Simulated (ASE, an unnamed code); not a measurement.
# ThTi2O6 (C2/m) (72 atoms): cost and accuracy of settings, part 2 of 2

One fixed geometry of ThTi2O6 (C2/m) (72 atoms) is solved on a ladder of settings. A setting counts as converged where the r.m.s. difference of forces stays under 1 % of the r.m.s. force.

unnamed code; Kohn-Sham DFT, PBE, norm-conserving pseudopotentials, plane waves.

The cell: 8 Th, 16 Ti and 48 O. Sampling is at Γ alone, for a cell whose shortest periodic width is 8 Å. No spin–orbit coupling is included.

So far. Step 4 (Cutoff 913 eV): Forces differ from the reference by 5.8 meV/Å r.m.s., 0.67 % of their size, within a tolerance of 1 %; the energy by +22 meV/atom and the pressure by -0.059 GPa. Step 5 (Dispersion D3(BJ)): Forces differ from the reference by 5.8 meV/Å r.m.s., 0.67 % of their size; the pressure by -3.0 GPa.

### 6. Support functions medium

The cell is solved in localised support functions.

This step: Kohn-Sham DFT, PBE, norm-conserving pseudopotentials, localised support functions (medium) (unnamed code).

The input, input.yaml:

```yaml
crystal:
  lattice:
    - [9.822, 0.0, 0.0]
    - [0.0, 7.648, 0.0]
    - [-6.78784, 0.0, 12.32665]
  atoms:
    [... the 72 atom lines of step 2 ...]
kpoints:
  mp_grid: { grid: [1, 1, 1] }
hamiltonian:
  xc: pbe
  pseudopotentials: { kind: nc, accuracy: standard }
scf:
  occupations: { method: fixed }
  eigensolver: { kind: { support_functions: { accuracy: medium } } }
  max_iter: 150
output:
  forces: true
  stress: true
  eigenvalues: true
```

Started as:

```bash
$ dft run input.yaml --threads 4 --pin off --max-ram 15872MiB --backend cpu --events-out ev --progress --plain --runs-dir out
```

Numbers of over 12 decimals in the logs are rounded to 6 here.

The program printed:

```text
Warning: scf.eigensolver.kind.support_functions: disabling space-group detection — the functions' gradient is summed over unrotated k-points, so no spatial operation reduces the k-mesh or symmetrises the density; time reversal is kept, so that k and −k are solved as one point where they differ and the mesh holds both, and exact exchange and, on two spinor components, a DFT+U term hold to it where the run has them: [...]
settings of this run that can trade accuracy for cost: scf.eigensolver.kind.support_functions [...]
[...]
Crystal: 72 atoms, lattice volume = 925.961 Å³
Basis set: ecut = 1142.878222 eV, 81139 PW (Γ), exchange–correlation on 240×180×360 points (8 copies of the dense FFT grid, shifted against one another)
Bands: 394, of which v1, the nominal top of the filled ones, is band 328 counted from 1 (327 counted from 0)
Symmetry: 1 space group operations
k-points: 1
[...]
SCF iter   1: F=—  HF=-85345.780575 eV  |F-HF|=—  |Δ(HF+E_count)|=         —  Δρ=1.06e-1  dr2=2.07e2  ethr=1.00e-1
[...]
SCF iter  14: F=—  HF=-85338.281824 eV  |F-HF|=—  |Δ(HF+E_count)|=   8.48e-4  Δρ=1.46e-5  dr2=1.89e-6  ethr=1.06e-9  κ⁻¹=6.1e-5(r=7)
SCF iter  15: F=-85338.282514 eV  HF=-85338.282514 eV  |F-HF|=2.67e-7  |Δ(HF+E_count)|=   6.91e-4  Δρ=8.84e-6  dr2=6.27e-7  ethr=2.89e-10
SCF 1 converged in 15 iterations: F = -85338.292513 eV  dr2 = 6.27e-7
SCF converged after 15 iterations
Stability not checked: this state was not tested for a lower state beside it, because the mixer in use, unlike msr1, does not test its closes by its own steps (another_mixer; see scf.mixing.algorithm and scf.lower_state_search)
Free energy (F): -85338.292513 eV
[...]
Internal energy: -85338.292513 eV  (E = F + TS)
E sigma→0 (E₀):  -85338.292513 eV
Fermi energy:    9.385454 eV
[...]
Σ components = -85338.292513   (vs F -85338.292513, Δ=0.00e0)
--- Forces (eV/Å), atoms counted from 1 ---
  atom   1  Th     0.02931970    -0.32905125    -0.32348404
  atom   2  Th    -0.19353359     0.35608174     0.01581125
  atom   3  Ti     1.34294148    -0.21037443     0.76973083
  atom   4  Ti    -1.66948348    -0.13831472    -0.23637377
[...]
atom  72  O      0.95951965    -0.11950574     1.21135280
  max |Σ_I F_I| component: 1.63e-3 eV/Å
--- Stress (GPa, compression-positive) ---
        1.818744       0.107244       2.262463
        0.107244       4.409569      -0.035860
        2.262463      -0.035860       6.097539
  P = ⅓ Tr σ = 4.1086 GPa (41.086 kbar)
--- Band table (eV) ---
[...]
```

Elapsed: 4.5 min, on 4 threads of AMD EPYC 9R45, shared host; peak memory 12 GiB; 18 min of CPU time.

The program notes that the band table was not solved further than the SCF left it and it switched symmetry off.

Keys that differ from the reference: support_functions.accuracy = "medium" and scf.max_iter = 150.

Forces differ from the reference by 0.23 meV/Å r.m.s., 0.026 % of their size, well within a tolerance of 1 %; the energy by -0.70 meV/atom. It took 4.5 min and 15 cycles; the reference's time can't be set against it, since the two runs asked for unlike analyses.

### 7. Cutoff 1427 eV

The basis is enlarged, to see how much basis error the reference still holds. It goes from 1142.88 to 1427 eV.

This step: Kohn-Sham DFT, PBE, norm-conserving pseudopotentials, plane waves (unnamed code).

input.yaml, the sections that differ from step 6:

```yaml
scf:
  occupations: { method: fixed }
basis:
  ecutwfc: "1427 eV"
# crystal, kpoints, hamiltonian, output: as in step 6
```

The program printed:

```text
[...]
Crystal: 72 atoms, lattice volume = 925.961 Å³
Basis set: ecut = 1427 eV, 113319 PW (Γ), exchange–correlation on 250×192×360 points (8 copies of the dense FFT grid, shifted against one another)
Bands: 400, of which v1, the nominal top of the filled ones, is band 328 counted from 1 (327 counted from 0)
Symmetry: 1 space group operations
[...]
k-points: 1
[...]
SCF iter   1: F=—  HF=-85372.242415 eV  |F-HF|=—  |Δ(HF+E_count)|=         —  Δρ=9.95e-2  dr2=1.83e2  ethr=3.10e-3  ⟨swp⟩=5.0  Hψ=1398  notcnv=0  defer=56
[...]
SCF iter   5: F=—  HF=-85338.146669 eV  |F-HF|=—  |Δ(HF+E_count)|=   1.63e-1  Δρ=4.00e-3  dr2=1.69e-1  ethr=2.69e-4  ⟨swp⟩=2.0  Hψ=553  notcnv=0  defer=50
[...]
SCF iter  12: F=—  HF=-85338.260982 eV  |F-HF|=—  |Δ(HF+E_count)|=   1.94e-6  Δρ=1.51e-5  dr2=1.85e-6  ethr=4.89e-10  ⟨swp⟩=4.0  Hψ=1039  notcnv=0  defer=45
SCF iter  13: F=-85338.260982 eV  HF=-85338.260981 eV  |F-HF|=2.49e-8  |Δ(HF+E_count)|=   1.13e-7  Δρ=3.14e-6  dr2=8.63e-8  ethr=1.52e-11  ⟨swp⟩=37.0  Hψ=4575  notcnv=0
SCF 1 converged in 13 iterations: F = -85338.260982 eV  dr2 = 8.63e-8
SCF converged after 13 iterations
Free energy (F): -85338.260982 eV
[...]
Internal energy: -85338.260982 eV  (E = F + TS)
E sigma→0 (E₀):  -85338.260982 eV
Fermi energy:    9.385016 eV
[...]
Σ components = -85338.260982   (vs F -85338.260982, Δ=0.00e0)
--- Forces (eV/Å), atoms counted from 1 ---
  atom   1  Th     0.02940265    -0.32906451    -0.32362317
  atom   2  Th    -0.19335729     0.35597158     0.01587569
  atom   3  Ti     1.34266027    -0.21032192     0.76965080
  atom   4  Ti    -1.66917694    -0.13837476    -0.23659792
[...]
atom  72  O      0.95956506    -0.11949257     1.21141037
  max |Σ_I F_I| component: 5.82e-5 eV/Å
--- Stress (GPa, compression-positive) ---
        1.814070       0.107372       2.261956
        0.107372       4.398178      -0.035691
        2.261956      -0.035691       6.090103
  P = ⅓ Tr σ = 4.1008 GPa (41.008 kbar)
--- Band table (eV) ---
[...]
```

It took 26 s on 4 threads; peak memory 5.7 GiB; 97 s of CPU time.

Forces differ from the reference by 0.034 meV/Å r.m.s., 0.0039 % of their size, well within a tolerance of 1 %; the energy by -0.26 meV/atom.

### 8. All settings compared

Differences are against the plane-wave reference (Kohn-Sham DFT, PBE, norm-conserving pseudopotentials, plane waves), whose r.m.s. force component is 0.860 eV/Å. Energies are set beside the reference only for runs with its functional, potentials and electron count. The program adds a Pulay correction for the finite basis to its stress, so pressure follows the cutoff otherwise than in a code without one. Times are for 4 threads of AMD EPYC 9R45, shared host. The reference's time includes the DOS and grids, which some other runs skip.

```
                     run  Δ force, r.m.s. (meV/Å)  share of r.m.s. force (%)  Δ energy (meV/atom)  Δ pressure (GPa)  Δ gap (eV)  cycles     time  host memory (GiB)
               reference                        -                          -                    -                 -           -      13     31 s                4.4
           cutoff 685 eV                     81.2                       9.43                  510             0.146      0.0806      13    9.7 s                2.3
           cutoff 913 eV                     5.75                      0.669                 22.0            -0.059       0.004      13     14 s                3.2
       dispersion D3(BJ)                     5.78                      0.672                    -             -3.00           0      13     21 s                4.3
support functions medium                    0.227                     0.0264               -0.696            0.0078     -1.0e-4      15  4.5 min                 12
          cutoff 1427 eV                    0.034                     0.0039               -0.258                 0           0      13     26 s                5.7
```

### 9. The reference in detail

With the settings judged, the reference run is read for its physics.

Neighbours are counted within 2.64 Å (O-Ti), 3.18 Å (O-Th).

Length of the force by element and coordination:

```
element  coordination  atoms  mean length of the force (eV/Å)  spread  least   most
      O           all     48                             1.57   0.238   1.04   2.01
      O             3     32                             1.45   0.196   1.04   2.01
      O             4     16                             1.81  0.0817   1.69   1.97
     Th           all      8                            0.335   0.109  0.131  0.478
     Ti           all     16                             1.52   0.230  0.910   1.78
```

Löwdin charges by element and coordination (they lack the spilled electrons, 0.022 e an atom on average):

```
element  coordination  atoms  mean charge (e)  spread   least    most
      O           all     48           -0.622  0.0591  -0.708  -0.549
      O             3     32           -0.583  0.0249  -0.614  -0.549
      O             4     16           -0.700  0.0034  -0.708  -0.694
     Th           all      8             1.25  0.0079    1.23    1.26
     Ti           all     16             1.34  0.0025    1.34    1.35
```

States in the cell by windows of 1 eV, zero at the Fermi level; the larger projections on atomic orbitals stand beside the total:

```
from (eV)  to (eV)  total   O p  Ti d  Th p
      -14      -13   18.9   0.9   0.4  11.7
      -13      -12   13.1   0.5   0.2   7.7
      -12       -5    0.0   0.0   0.0   0.0
       -5       -4   18.0  12.7   3.3   0.0
       -4       -3   69.9  49.1  12.4   0.2
       -3       -2   55.1  41.7   8.6   0.7
       -2       -1   71.0  58.7   6.0   0.9
       -1        0   70.2  63.6   1.8   0.8
        0        1    3.7   3.3   0.0   0.1
        1        3    0.0   0.0   0.0   0.0
        3        4   38.1   3.6  31.3   0.0
        4        5   60.1   9.4  42.1   0.0
```

With fixed occupations the program's Fermi level is the highest filled level; weight inside the gap is the broadening of levels at its edges.

Between -26 and -14 eV lie 112 more states.

The stored curve holds about 432 of the 656 electrons; the rest, give or take the few that broadening carries across the Fermi level, lie in deeper levels below its range.

The levels nearest the highest filled one (over half full), pooled over k-points and spins:

```
level less the highest filled one (eV)  occupation
                                -0.292           2
                                -0.285           2
                               -0.0714           2
                               -0.0606           2
                               -0.0374           2
                                     0           2
                                  3.26           0
                                  3.27           0
                                  3.30           0
                                  3.33           0
                                  3.42           0
                                  3.51           0
```

Electrostatic potential energy in the ac plane at fractional y = 0.000, with atoms of Th and Ti and O within 0.2 Å of it. With pseudopotentials it is smooth inside the atoms' cores, unlike the true potential.

Ten even steps from '0' (-105 eV) to '9' (17 eV), each cell a mean:
```
3378999996589999999999998512
7899999963589999999999998766
8789999888999999999999999999
3378744789999999999988999998
6785001799999999998437999997
9985247998999999997579887899
9988899744899999999997412689
5899998657999999999984004875
7999999999999999999987678854
8888999999999999997689999988
3247899999999999962489999986
8137999999999999987999999743
4378999996589999999999998513
7899999963589999999999998755
8789998888999999999999999999
3378744789999999999988999997
6885002799999999998437999997
9985347898999999997579887899
9998899744899999999997411689
5899998657999999999984004875
7999999999999999999987678854
9888999999999999997689999998
3247899999999999962489999986
7237999999999999988999999743
```
Columns run along a (9.8 Å; values clipped at the 3rd and 97th percentile), rows up along c (14.1 Å). Atoms in or near the plane, at fractional coordinates: Th at (0.00, 0.00), Ti at (0.82, 0.20), Ti at (0.18, 0.30), O at (0.30, 0.21), O at (0.70, 0.29), O at (0.97, 0.16), O at (0.03, 0.34), O at (0.66, 0.06), O at (0.34, 0.44), Th at (0.00, 0.50), Ti at (0.82, 0.70), Ti at (0.18, 0.80), O at (0.30, 0.71), O at (0.70, 0.79) and more.

Valence density in the ac plane at fractional y = 0.000, with atoms of Th and Ti and O within 0.2 Å of it. It is the smooth field of the valence electrons, not physical close to the nuclei.

Values in e/Å³, 13 rows by 16 columns, each cell a mean:
```
3.6 0.7 0.1 0.1 1.3 4.2 2.5 0.3 0.1 0.1 0.1 0.0 0.0 0.2 1.5 5.1
3.0 2.3 0.6 1.2 1.4 1.3 0.3 0.0 0.0 0.0 0.1 0.3 0.4 0.2 0.2 0.8
2.8 1.6 5.8 5.9 1.0 0.3 0.2 0.0 0.0 0.2 2.3 4.5 1.6 0.3 0.4 1.6
1.3 0.7 1.1 0.8 3.2 3.6 0.5 0.0 0.0 0.2 0.9 0.8 2.7 5.1 2.5 0.9
2.8 0.3 0.2 0.6 1.7 0.6 0.1 0.0 0.0 0.1 0.2 0.8 3.2 2.7 1.5 4.4
3.1 1.8 0.3 0.1 0.0 0.0 0.0 0.0 0.1 1.0 4.1 3.1 0.4 0.1 0.4 1.2
5.6 2.5 0.2 0.0 0.3 1.8 1.6 0.3 0.1 0.7 1.2 0.3 0.0 0.1 1.4 6.8
1.3 0.9 0.2 0.3 1.9 3.7 1.4 0.1 0.0 0.0 0.0 0.0 0.1 0.2 0.7 1.7
4.7 2.4 2.9 4.6 1.3 0.2 0.1 0.0 0.0 0.1 0.7 2.5 1.4 0.2 0.2 1.8
0.6 1.1 4.3 2.8 1.3 1.8 0.5 0.1 0.0 0.3 2.3 2.9 1.1 2.1 1.3 0.6
3.0 0.5 0.2 0.9 3.8 2.5 0.3 0.0 0.0 0.1 0.2 0.4 4.9 5.7 2.2 3.0
1.1 0.4 0.2 0.2 0.2 0.1 0.0 0.0 0.0 0.3 1.7 2.2 0.8 0.3 1.1 2.6
5.3 3.5 0.3 0.0 0.0 0.2 0.3 0.1 0.2 1.4 3.6 1.6 0.1 0.1 0.5 3.9
```
Columns run along a (9.8 Å), rows up along c (14.1 Å). Atoms in or near the plane, at fractional coordinates: Th at (0.00, 0.00), Ti at (0.82, 0.20), Ti at (0.18, 0.30), O at (0.30, 0.21), O at (0.70, 0.29), O at (0.97, 0.16), O at (0.03, 0.34), O at (0.66, 0.06), O at (0.34, 0.44), Th at (0.00, 0.50), Ti at (0.82, 0.70), Ti at (0.18, 0.80), O at (0.30, 0.71), O at (0.70, 0.79) and more.

Mean Löwdin charges: O -0.62, Th +1.25, Ti +1.34 e. The largest share in the top eV of filled states is O p (91 % of the projected weight), and in the lowest eV of empty states Ti d (80 % of the projected weight).

### 10. Structure statistics

Bonds and neighbours are counted at the geometry of the runs.

Density 6.08 g/cm³, 12.86 Å³ an atom.

Pair distribution functions g(r), in bins of 0.2 Å:

```
r (Å)  total   O-O  O-Ti  O-Th  Ti-Ti  Ti-Th  Th-Th
 1.80   1.36  0.00  4.58  0.00   0.00   0.00   0.00
 2.00   1.75  0.00  5.92  0.00   0.00   0.00   0.00
 2.20   0.48  0.00  1.61  0.00   0.00   0.00   0.00
 2.40   1.43  0.44  0.00  8.30   0.00   0.00   0.00
 2.60   1.04  2.34  0.00  0.00   0.00   0.00   0.00
 2.80   1.50  3.38  0.00  0.00   0.00   0.00   0.00
 3.00   0.63  0.56  0.00  1.74   2.44   0.00   0.00
 3.20   0.85  1.39  0.00  0.00   4.68   0.00   0.00
 3.40   0.47  1.06  0.00  0.00   0.00   0.00   0.00
 3.60   0.72  0.54  0.43  0.00   0.00   7.16   0.00
 3.80   1.98  1.37  2.77  1.05   3.15   3.29   6.31
 4.00   0.61  0.67  0.00  1.10   0.00   2.98   0.00
 4.20   0.88  0.00  2.60  0.73   0.00   0.00   0.00
 4.40   0.99  0.35  2.01  1.63   0.00   0.00   0.00
 4.60   1.40  1.39  1.12  3.05   0.00   0.00   0.00
 4.80   1.03  1.02  0.97  1.79   0.60   0.00   0.00
 5.00   0.84  0.91  1.25  0.00   1.30   0.00   0.00
 5.20   1.35  2.12  0.57  0.00   3.31   0.00   6.65
 5.40   1.27  1.17  0.00  2.62   1.59   5.81   0.00
 5.60   0.28  0.58  0.00  0.00   0.00   0.47   0.00
 5.80   0.64  0.59  1.06  0.42   0.00   0.00   0.00
 6.00   1.30  1.53  1.17  1.66   0.62   0.00   0.00
 6.20   0.94  0.83  0.90  0.87   1.18   2.38   0.00
 6.40   0.97  1.00  1.52  0.00   0.00   1.65   0.00
 6.60   1.18  1.10  1.10  0.69   2.10   2.16   4.20
 6.80   0.76  0.77  0.66  1.33   0.00   0.45   0.00
 7.00   1.06  0.93  1.62  0.64   0.93   0.00   1.86
 7.20   1.14  0.35  1.46  2.95   1.34   0.90   0.00
```

Bonds by pair of elements; cutoffs follow the first minimum of g(r), held within bounds set by covalent radii, and pairs that aren't listed don't count as bonded:

```
pair A-B  cutoff (Å)  bonds  mean length (Å)  spread (Å)  shortest (Å)  B about A  A about B
    O-Ti        2.64     96             1.97       0.128          1.81          2          6
    O-Th        3.18     64             2.51       0.265          2.32       1.33          8
```

How many atoms have how many bonded neighbours:

```
element  mean   3   4   6  8
      O  3.33  32  16   0  0
     Th     8   0   0   0  8
     Ti     6   0   0  16  0
```

For some of the pairs, g(r) has its first main peak near 2.70 Å (O-O), 1.88 Å (O-Ti), 2.35 Å (O-Th), 3.12 Å (Ti-Ti), 3.62 Å (Ti-Th) and 3.82 Å (Th-Th). Counting bonds as in the table, 67 % of O atoms have 3, all Th atoms have 8 and all Ti atoms have 6 bonded neighbours.

A closer look about Th19, one of the 8 Th atoms: 9 atoms, nearest first, numbered in the order of the input, with positions taken from that point.

```
atom      x      y      z  distance (Å)  bonds  Löwdin charge (e)     Fx     Fy  Fz (eV/Å)
Th19   0.00   0.00   0.00          0.00      8               1.23   0.13  -0.01      -0.03
 O12   1.31  -0.01  -1.92          2.32      3              -0.61  -0.75   0.04       0.72
 O29  -1.30   0.02   1.94          2.33      3              -0.61   0.79  -0.06      -1.09
 O54  -1.18  -1.89  -0.72          2.34      3              -0.55   0.84  -0.29       1.20
 O35   1.17   1.91   0.72          2.35      3              -0.56  -0.81   0.16      -1.11
 O18  -1.18   1.90  -0.72          2.35      3              -0.56   0.85   0.22       1.18
 O71   1.18  -1.91   0.72          2.36      3              -0.56  -0.87  -0.07      -1.12
 O27   1.53   0.00   2.53          2.95      4              -0.69  -1.75   0.07       0.41
 O10  -1.54   0.00  -2.54          2.97      4              -0.70   1.75   0.07      -0.45
```

The column of bonds counts only the pairs O-Ti within 2.64 Å, O-Th within 3.18 Å; other neighbours, such as metal atoms beside each other in a compound, aren't counted, and periodic images can show an atom twice.

### 11. Results

| Quantity | Value |
| --- | --- |
| free energy per atom | -1185.2534 eV/atom |
| density | 6.08 g/cm³ |
| pressure | 4.101 GPa |
| r.m.s. force component | 0.8605 eV/Å |
| gap (highest filled to lowest empty level) | 3.265 eV |
| wall time of the 6 DFT runs | 6.2 min |

What this shows: Tightening the reference moves its forces by 0.0039 % with a cutoff of 1427 eV, within the tolerance. No finished run tests a denser k-mesh on its own, so convergence there is open. Of the other numerical variants, support functions medium (0.026 %) and cutoff 913 eV (0.67 %) stay within 1 % of the reference; cutoff 685 eV (9.4 %) lies over 1 %. The change to dispersion D3(BJ) moves the forces by 5.8 meV/Å r.m.s. (0.67 %). At 72 atoms the run with support functions medium takes roughly 8.8 times the time of plane waves (whose run also made extra analyses, so the like-for-like ratio is larger), in 15 SCF cycles against 13. Differences between support functions and plane waves include what basis error the plane-wave run still has.

Between filled and empty levels lie 3.26 eV at Γ alone; the mesh holds the band edges only if they fold onto it, so the gap at this level can be narrower or closed. Counting bonds as in the table, 67 % of O atoms have 3, all Th atoms have 8 and all Ti atoms have 6 bonded neighbours.

Caveats: The geometry starts from published positions, was displaced at random and isn't relaxed at this level: its force components are 0.86 eV/Å r.m.s. The stress is far from hydrostatic: its diagonal is 1.8, 4.4, 6.1 GPa, compression counted positive. The pressure of 4.1 GPa belongs to a cell and atoms that aren't relaxed at this level.

[Logs are printed without paths, hosts, clocks, repeated set-up lines and the standing remarks that a program may print on its own settings, such as how far it seeks lower states.]

[Hosts, paths, dates, database ids (printed as entryN), source tags and the programs' standing remarks are cut or masked in the printed files.]
